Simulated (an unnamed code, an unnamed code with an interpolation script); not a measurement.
Planning a run of the unnamed code on ZnGeP2 (I-42d). The input:

```yaml
crystal:
  lattice:
    - [-2.73, 2.73, 5.38]
    - [2.73, -2.73, 5.38]
    - [2.73, 2.73, -5.38]
  atoms:
    - { symbol: Zn, position: [0.0, 0.0, 0.0] }
    - { symbol: Zn, position: [0.75, 0.25, 0.5] }
    - { symbol: Ge, position: [0.5, 0.5, 0.0] }
    - { symbol: Ge, position: [0.25, 0.75, 0.5] }
    - { symbol: P, position: [0.375, 0.389, 0.514] }
    - { symbol: P, position: [0.611, 0.125, 0.986] }
    - { symbol: P, position: [0.875, 0.861, 0.486] }
    - { symbol: P, position: [0.139, 0.625, 0.014] }
kpoints:
  mp_grid: { grid: [4, 4, 4] }
hamiltonian:
  xc: lda
  pseudopotentials: { kind: paw, paw: { folder: soft_1 }, xc_functional: pbe }
scf:
  occupations: { method: fixed }
gw:
  n_empty_bands: 669
  ecut_chi: 150.0
  qp_bands: [v22, c8]
  screening: { model: godby_needs }
```

The database entry behind the starting cell differs from later determinations by our own check (c about 0.5 % long), so it need not match the best structure at ambient conditions.

```sh
dft run input.yaml --threads 3 --pin off --max-ram 92160MiB --backend cuda --events-out ev --progress --plain --runs-dir out --devices 1 --max-vram 13GiB
```

**Question.** Estimate wall time and host memory on 1 × NVIDIA H100 80GB HBM3 (shared by 6 runs) with 3 threads of AMD EPYC 7R13 (Zen 3), shared host.

It took 6.7 min; on shared hardware allow 3.4 min to 13 min. Peak host memory was 6.3 GiB. The sizes that set the cost: 3081 plane waves a state, 13 irreducible k points, 705 bands summed, 679 plane waves in the screening and 9 SCF cycles.

The screening grows as filled bands × empty bands × pairs of k points, times the square of the screening basis for the matrix.

[Paths, hosts, dates, memory and timing lines, banners, echoed tables and standing remarks are left out of the program output.]

[Logs are printed without paths, hosts, clocks, repeated set-up lines and the standing remarks that a program may print on its own settings, such as how far it seeks lower states.]

[Runs of the session that timed out or met a known fault of the program may be left out.]

[Hosts, paths, dates, database ids (printed as entryN), source tags and the programs' standing remarks are cut or masked in the printed files.]
